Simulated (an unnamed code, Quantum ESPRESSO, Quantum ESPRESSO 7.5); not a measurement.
# Zn(0001), 4 layers: capacitance across a vacuum gap

Wanted: the capacitance of Zn(0001), 4 layers by the effective screening medium.

Calculated with Quantum ESPRESSO 7.5; plane-wave DFT, PBEsol, GBRV ultrasoft pseudopotentials (geometry by the unnamed code with PAW datasets; geometry under PBE).

**Measured values to reproduce.**

For Zn (polycrystalline sample, no single face), “Anisotropic work function of elemental crystals” (2019, arxiv:1902.07811) quotes earlier work: work function, loosely compared (polycrystalline sample, no single face) 4.33 eV.

## (1) Set-up

The cell holds 4 atoms: 4 Zn. Cell: a = 2.660 Å, b = 2.660 Å, c = 22.405 Å, α = 90.0°, β = 90.0°, γ = 60.0°. It derives from Zn. Vacuum lies along c.

## (2) Relaxation with the unnamed code

A relaxation in the unnamed code fixes the structure of this slab for the runs on it.

Input file input.yaml:

```yaml
crystal:
  lattice:
    - [2.66, 0.0, 0.0]
    - [1.33, 2.3036275741, 0.0]
    - [0.0, 0.0, 22.40544]
  atoms:
    - { symbol: Zn, position: [0.6666666667, 0.6666666667, 0.3347401345] }
    - { symbol: Zn, position: [0.0, 0.0, 0.4449133782] }
    - { symbol: Zn, position: [0.6666666667, 0.6666666667, 0.5550866218] }
    - { symbol: Zn, position: [0.0, 0.0, 0.6652598655] }
kpoints:
  mp_grid: { grid: [12, 12, 1] }
hamiltonian:
  xc: pbe
scf:
  occupations: { method: fermi_dirac, width: 0.1 }
  convergence: { dr2_threshold: 1.0e-08 }
efield:
  axis: 3
  dipole_correction: true
  ramp_position: 0.97
  ramp_width: 0.04
relax:
  f_tol: 0.01
  constraints: [{ sites: [0, 1] }]
output:
  write_potential: true
  write_density: true
  volumetric_format: npy
```

Launch:

```sh
> dft run input.yaml --threads 4 --pin off --max-ram 8192MiB --backend cpu --events-out ev --progress --plain --runs-dir out
```

Numbers of over 12 decimals in the logs are rounded to 6 here.

The program printed:

```text
Engine: dft, aarch64-unknown-linux-gnu
Pseudopotentials: kind: paw
Pseudopotential: Zn, paw, valence charge 12, recommended cutoff 420 eV (normal), Zn.paw
Functional definition: PBE
  parameter kappa = 0.804
  parameter beta = 0.066725
  exchange = pbe_x(kappa = kappa, mu = beta*pi^2/3)
  correlation = pbe_c(beta = beta)
Crystal: 4 atoms, lattice volume = 137.293 Å³
Basis set: ecut = 420 eV, 2757 PW (Γ), exchange–correlation on 36×36×300 points (8 copies of the dense FFT grid, shifted against one another)
Bands: 29, of which v1, the nominal top of the filled ones, is band 24 counted from 1 (23 counted from 0)
Symmetry: 6 space group operations
k-points: 19 of 144 (time reversal used)
Non-local potential: Zn, projectors of the file, l = 0: 2, l = 1: 2, l = 2: 3, l = 3: 1
PAW form: soft (Blöchl's): semilocal exchange-correlation on the pseudo side does not see the compensation charge
PAW one-centre angular grid: Zn, 590 points (default); XC on 64 Gauss nodes
Initial density: superposition of atomic densities (neutral atoms: chi_scale 0, normalization atom), corrected by the library's trained network
Initial wavefunctions: pseudopotential atomic-orbital guess
Functional: x = pbe(κ = 0.804, μ = 0.219515), c = pbe(β = 0.066725)
SCF iter   1: F=—  HF=-13275.911500 eV  |F-HF|=—  |Δ(HF+E_count)|=         —  Δρ=1.70e-3  dr2=2.84e-2  ethr=1.77e-3  p=0.001 e·Å  D=8.92e-4 V/Å  ΔV_dip=-0.02 eV  dr2_dipole=5.07e-5  V_vac-E_F(+/−)=3.76/3.78 eV  ⟨swp⟩=9.7  Hψ=3234  notcnv=0
efield: sawtooth ramp at fractional position 0.9700 (set: `efield.ramp_position`, or a place that a band, a saddle search or an elastic batch's reference lends), width 0.0400; the density the first Hamiltonian is built on has a dipole p = 0.001 e·Å; the dipole correction subtracts the counter field D = 8.92e-4 V/Å, which shifts the + side's vacuum level by -0.02 eV against the − side's; the planar-averaged density in the ramp window peaks in size at 3.0e-5 e/Å³
preconditioner: auto → LDOS  [metal: Δε(μ)=0.040 eV  Ē_g=10.208 eV  σ=0.100 eV  W_gap=0.10  n_scr=16 (ndim 8)  ℏωp=22.0 eV  f_vac=0.513  D(μ)=1.12/eV (n_scr^D=8)  β→1.0]
SCF iter   2: F=—  HF=-13275.913762 eV  |F-HF|=—  |Δ(HF+E_count)|=   2.26e-3  Δρ=2.15e-3  dr2=1.09e-2  ethr=5.92e-5  p=-0.000 e·Å  D=-1.15e-4 V/Å  ΔV_dip=0.00 eV  dr2_dipole=1.36e-8  V_vac-E_F(+/−)=3.91/3.90 eV  ⟨swp⟩=2.0  Hψ=1239  notcnv=0  defer=1
SCF iter   3: F=—  HF=-13275.910796 eV  |F-HF|=—  |Δ(HF+E_count)|=   2.97e-3  Δρ=5.67e-4  dr2=4.26e-4  ethr=2.26e-5  p=0.000 e·Å  D=2.19e-5 V/Å  ΔV_dip=-0.00 eV  dr2_dipole=4.82e-7  V_vac-E_F(+/−)=3.88/3.88 eV  ⟨swp⟩=2.0  Hψ=1037  notcnv=0  defer=1
SCF iter   4: F=—  HF=-13275.910779 eV  |F-HF|=—  |Δ(HF+E_count)|=   1.65e-5  Δρ=4.15e-4  dr2=1.93e-4  ethr=8.88e-7  p=0.000 e·Å  D=5.12e-6 V/Å  ΔV_dip=-0.00 eV  dr2_dipole=1.18e-7  V_vac-E_F(+/−)=3.87/3.87 eV  ⟨swp⟩=3.7  Hψ=1369  notcnv=0  defer=1
SCF iter   5: F=—  HF=-13275.910716 eV  |F-HF|=—  |Δ(HF+E_count)|=   6.38e-5  Δρ=8.68e-5  dr2=9.87e-6  ethr=4.03e-7  p=-0.000 e·Å  D=-6.19e-6 V/Å  ΔV_dip=0.00 eV  dr2_dipole=2.76e-8  V_vac-E_F(+/−)=3.88/3.88 eV  ⟨swp⟩=2.0  Hψ=988  notcnv=0  defer=1
SCF iter   6: F=—  HF=-13275.910701 eV  |F-HF|=—  |Δ(HF+E_count)|=   1.42e-5  Δρ=1.13e-5  dr2=1.71e-7  ethr=2.06e-8  p=-0.000 e·Å  D=-3.15e-6 V/Å  ΔV_dip=0.00 eV  dr2_dipole=1.43e-9  V_vac-E_F(+/−)=3.88/3.88 eV  ⟨swp⟩=2.0  Hψ=1006  notcnv=0  defer=1
SCF iter   7: F=-13275.910702 eV  HF=-13275.910702 eV  |F-HF|=7.04e-9  |Δ(HF+E_count)|=   2.66e-7  Δρ=1.71e-6  dr2=3.69e-9  ethr=2.08e-11  p=0.000 e·Å  D=8.70e-7 V/Å  ΔV_dip=-0.00 eV  dr2_dipole=1.30e-10  V_vac-E_F(+/−)=3.88/3.88 eV  ⟨swp⟩=8.8  Hψ=5164  notcnv=0
SCF 1 converged in 7 iterations: F = -13275.910702 eV  dr2 = 3.69e-9
  greatest PAW one-centre occupation: 0.982 electrons in one spin orbital (limit 2), on the Zn atom at site 0 (counted from 0), in its partial waves of l = 2
relax step   1: F+E_penalty+E_count = -13275.91070173 eV  Δ(F+E_penalty+E_count) = +0.000e0 eV  max|allowed force component| = 2.811e-2 eV/Å  Δτ_max = 0.0000 Å  (7 SCF iters, accepted)
Initial density: handed on by an earlier stage of this run
Initial wavefunctions: those handed on with the density
iter 1 solved again at ethr=2.95e-7 eV; its pass at ethr=3.10e-3 eV (dr2=1.42e-4 eV) is discarded
SCF iter   1: F=—  HF=-13275.910999 eV  |F-HF|=—  |Δ(HF+E_count)|=         —  Δρ=2.52e-4  dr2=6.02e-5  ethr=2.95e-7  p=0.000 e·Å  D=8.64e-7 V/Å  ΔV_dip=-0.00 eV  dr2_dipole=2.60e-6  V_vac-E_F(+/−)=3.89/3.89 eV  ⟨swp⟩=3.2  Hψ=2193  notcnv=0  defer=1
efield: sawtooth ramp at fractional position 0.9700 (set: `efield.ramp_position`, or a place that a band, a saddle search or an elastic batch's reference lends), width 0.0400; the density the first Hamiltonian is built on has a dipole p = 0.000 e·Å; the dipole correction subtracts the counter field D = 8.64e-7 V/Å, which shifts the + side's vacuum level by -0.00 eV against the − side's; the planar-averaged density in the ramp window peaks in size at 2.4e-6 e/Å³
preconditioner: auto → LDOS  [metal: Δε(μ)=0.031 eV  Ē_g=10.208 eV  σ=0.100 eV  W_gap=0.08  n_scr=16 (ndim 8)  ℏωp=22.0 eV  f_vac=0.512  D(μ)=1.11/eV (n_scr^D=8)  β→1.0]
SCF iter   2: F=—  HF=-13275.911006 eV  |F-HF|=—  |Δ(HF+E_count)|=   7.14e-6  Δρ=1.73e-4  dr2=3.92e-5  ethr=1.25e-7  p=0.000 e·Å  D=6.43e-4 V/Å  ΔV_dip=-0.01 eV  dr2_dipole=3.06e-6  V_vac-E_F(+/−)=3.87/3.88 eV  ⟨swp⟩=2.0  Hψ=1009  notcnv=0  defer=1
SCF iter   3: F=—  HF=-13275.910999 eV  |F-HF|=—  |Δ(HF+E_count)|=   6.38e-6  Δρ=1.14e-4  dr2=1.20e-5  ethr=8.17e-8  p=0.000 e·Å  D=4.07e-4 V/Å  ΔV_dip=-0.01 eV  dr2_dipole=7.35e-7  V_vac-E_F(+/−)=3.87/3.88 eV  ⟨swp⟩=2.0  Hψ=1001  notcnv=0  defer=1
SCF iter   4: F=—  HF=-13275.910992 eV  |F-HF|=—  |Δ(HF+E_count)|=   7.09e-6  Δρ=1.54e-5  dr2=4.55e-7  ethr=2.51e-8  p=0.000 e·Å  D=4.36e-4 V/Å  ΔV_dip=-0.01 eV  dr2_dipole=3.03e-8  V_vac-E_F(+/−)=3.87/3.88 eV  ⟨swp⟩=2.0  Hψ=941  notcnv=0  defer=1
SCF iter   5: F=—  HF=-13275.910995 eV  |F-HF|=—  |Δ(HF+E_count)|=   2.28e-6  Δρ=5.98e-6  dr2=6.25e-8  ethr=9.48e-10  p=0.000 e·Å  D=4.75e-4 V/Å  ΔV_dip=-0.01 eV  dr2_dipole=1.25e-8  V_vac-E_F(+/−)=3.87/3.88 eV  ⟨swp⟩=2.1  Hψ=976  notcnv=0  defer=1
SCF iter   6: F=-13275.910995 eV  HF=-13275.910995 eV  |F-HF|=1.78e-9  |Δ(HF+E_count)|=   3.13e-8  Δρ=1.12e-6  dr2=5.42e-9  ethr=2.08e-11  p=0.000 e·Å  D=4.75e-4 V/Å  ΔV_dip=-0.01 eV  dr2_dipole=1.12e-9  V_vac-E_F(+/−)=3.87/3.88 eV  ⟨swp⟩=8.3  Hψ=4920  notcnv=0
SCF 2 converged in 6 iterations: F = -13275.910995 eV  dr2 = 5.42e-9
  greatest PAW one-centre occupation: 0.982 electrons in one spin orbital (limit 2), on the Zn atom at site 3 (counted from 0), in its partial waves of l = 2
relax step   2: F+E_penalty+E_count = -13275.91099458 eV  Δ(F+E_penalty+E_count) = -2.928e-4 eV  max|allowed force component| = 5.642e-3 eV/Å  Δτ_max = 0.0182 Å  (6 SCF iters, accepted)
NSCF: frozen V_eff on 19 k-points
the band table was solved once a step of the walk had ended and its energy, with any forces and stress, was formed, with the checks that follow a solve (2739 applications of the Hamiltonian). They found nothing against the state; the energy, forces and stress were not computed again (output.eigenvalues in the input reference)
WARN: The output density's exchange-correlation potential varies sharply where the density is thin. Do not read a vacuum level from v_tot or v_xc, or from such a field of the output density. On a cell that repeats whose density bears no net charge and no dipole along the vacuum's axis use v_es (v_loc + v_h of the components); under efield.dipole_correction with no amplitude use v_es + v_field, which holds any externa [...]
SCF converged after 6 iterations
Free energy (F): -13275.910995 eV
Harris-Foulkes:  -13275.910995 eV  (|F-HF|=1.78e-9)
Internal energy: -13275.875749 eV  (E = F + TS)
E sigma→0 (E₀):  -13275.893372 eV
Entropy (-TS):   -0.035245 eV (-8.811 meV/atom)
Fermi energy:    2.811666 eV
Dipole field:    D = 0.000421 V/Å  (p = 0.000319 e·Å, saw-weighted, corrected)
Work function:   Φ+ = 3.8733 eV   Φ− = 3.8827 eV
Levels:          The Fermi level and band energies are counted from a zero that moves with the ramp; work functions are not
--- Per-component energies (eV) ---
  E_band       = -203.318462
  E_kinetic    = 522.507472
  E_local      = -47300.397234  (includes V_loc(G=0)·N_el)
  E_nonlocal   = 2441.960823
  E_hartree    = 22954.232138
  E_xc         = -549.693730
  E_vxc        = -208.816781  (∫ρ·V_xc dr)
  E_paw        = -7299.185274  (= ΣΔE_a)
  E_vpaw       = -1567.032491  (= ΣTr[D̂ρ^β])
  E_aug_tail   = -0.001482  (compensation charges beyond the density's cutoff)
  E_efield     = 0.000000  (sawtooth field / dipole correction)
  E_vefield    = -0.004624  (∫n·V_field dr)
  E_ewald      = 15954.701539
  E_smearing   = -0.035245  (= −TS)
  E_closure    = 0.000000  (closes the sum)
  Σ components = -13275.910995   (vs F -13275.910995, Δ=0.00e0)
--- Forces (eV/Å), atoms counted from 1 ---
  atom   1  Zn    -0.00000000     0.00000000    -0.02870747
  atom   2  Zn     0.00000000     0.00000000     0.02410040
  atom   3  Zn    -0.00000000     0.00000000    -0.00104173
  atom   4  Zn     0.00000000     0.00000000     0.00564164
  max |Σ_I F_I| component: 7.15e-6 eV/Å
--- Band table (eV; the first three rows and the last of 19) ---
  k-point 0: bands = [... 20 lower, -4.3250, -4.3250, -4.0713, -2.0089, 0.1769, 3.2029, 5.6099, 6.6362, ... 1 higher]
  k-point 1: bands = [... 20 lower, -4.3365, -4.3301, -3.8505, -1.8575, 0.4480, 3.4038, 5.7996, 6.8338, ... 1 higher]
  k-point 2: bands = [... 20 lower, -4.3483, -4.3431, -3.3739, -1.3983, 1.2138, 4.0032, 6.3680, 7.4250, ... 1 higher]
  k-point 18: bands = [... 20 lower, 2.9330, 2.9442, 3.1377, 3.8323, 3.8483, 4.1156, 5.4523, 5.5428, ... 1 higher]
--- Relaxed structure (2 steps of the walk, 2 accepted, 0 SCFs on fresh bases) ---
  F+E_penalty+E_count = -13275.91099458 eV   max|allowed force component| = 5.642e-3 eV/Å
  atoms:
    - { symbol: Zn, position: [0.666667, 0.666667, 0.334740] }
    - { symbol: Zn, position: [0.0, 0.0, 0.4449133782] }
    - { symbol: Zn, position: [0.666667, 0.666667, 0.555131] }
    - { symbol: Zn, position: [0, 0.0, 0.666071] }
```

Wall time 3.9 s (4 threads of Arm Neoverse V2, shared host); peak memory 0.41 GiB; 15 s of CPU time.

Relaxation path:

```csv
step,energy less that of the first step (eV),largest force component (eV/Å)
1,0.0000,0.0281
2,-0.0003,0.0056
```

Forces are held to the 6 operations that the run works with; a distortion that breaks them can't arise in this run.

The atoms that moved most (Å):

```csv
atom,dx,dy,dz,length
Zn4,0.000,0.000,0.018,0.018
```

Final coordinates:

```cif
data_structure
_symmetry_space_group_name_H-M 'P 1'
_symmetry_Int_Tables_number 1
_cell_length_a 2.6600
_cell_length_b 2.6600
_cell_length_c 22.4054
_cell_angle_alpha 90.000
_cell_angle_beta 90.000
_cell_angle_gamma 60.000
_cell_volume 137.29
loop_
_atom_site_label
_atom_site_type_symbol
_atom_site_fract_x
_atom_site_fract_y
_atom_site_fract_z
_atom_site_occupancy
Zn1 Zn 0.66667 0.66667 0.33474 1
Zn2 Zn 0.00000 0.00000 0.44491 1
Zn3 Zn 0.66667 0.66667 0.55513 1
Zn4 Zn 0.00000 0.00000 0.66607 1
```

 Held were the atoms numbered 1 and 2; the forces quoted are those on the free ones.

Read from the output:

```
free energy                     : -13275.9110 eV
energy at zero smearing         : -13275.8934 eV
smearing term TS                : 0.03525 eV
Fermi energy                    : 2.812 eV
symmetry operations             : 6
work function of the upper face : 3.873 eV
work function of the lower face : 3.883 eV
dipole along the normal         : 3.19e-4 e·Å
```

(Continued in part 2 of 6.)

[Logs are printed without paths, hosts, clocks, repeated set-up lines and the standing remarks that a program may print on its own settings, such as how far it seeks lower states.]

[Hosts, paths, dates, database ids (printed as entryN), source tags and the programs' standing remarks are cut or masked in the printed files.]

[Maps of the electrostatic potential energy from the unnamed code leave out the sawtooth potential of an applied field or a dipole correction, so their vacuum need not be flat; planar profiles and work functions include it.]
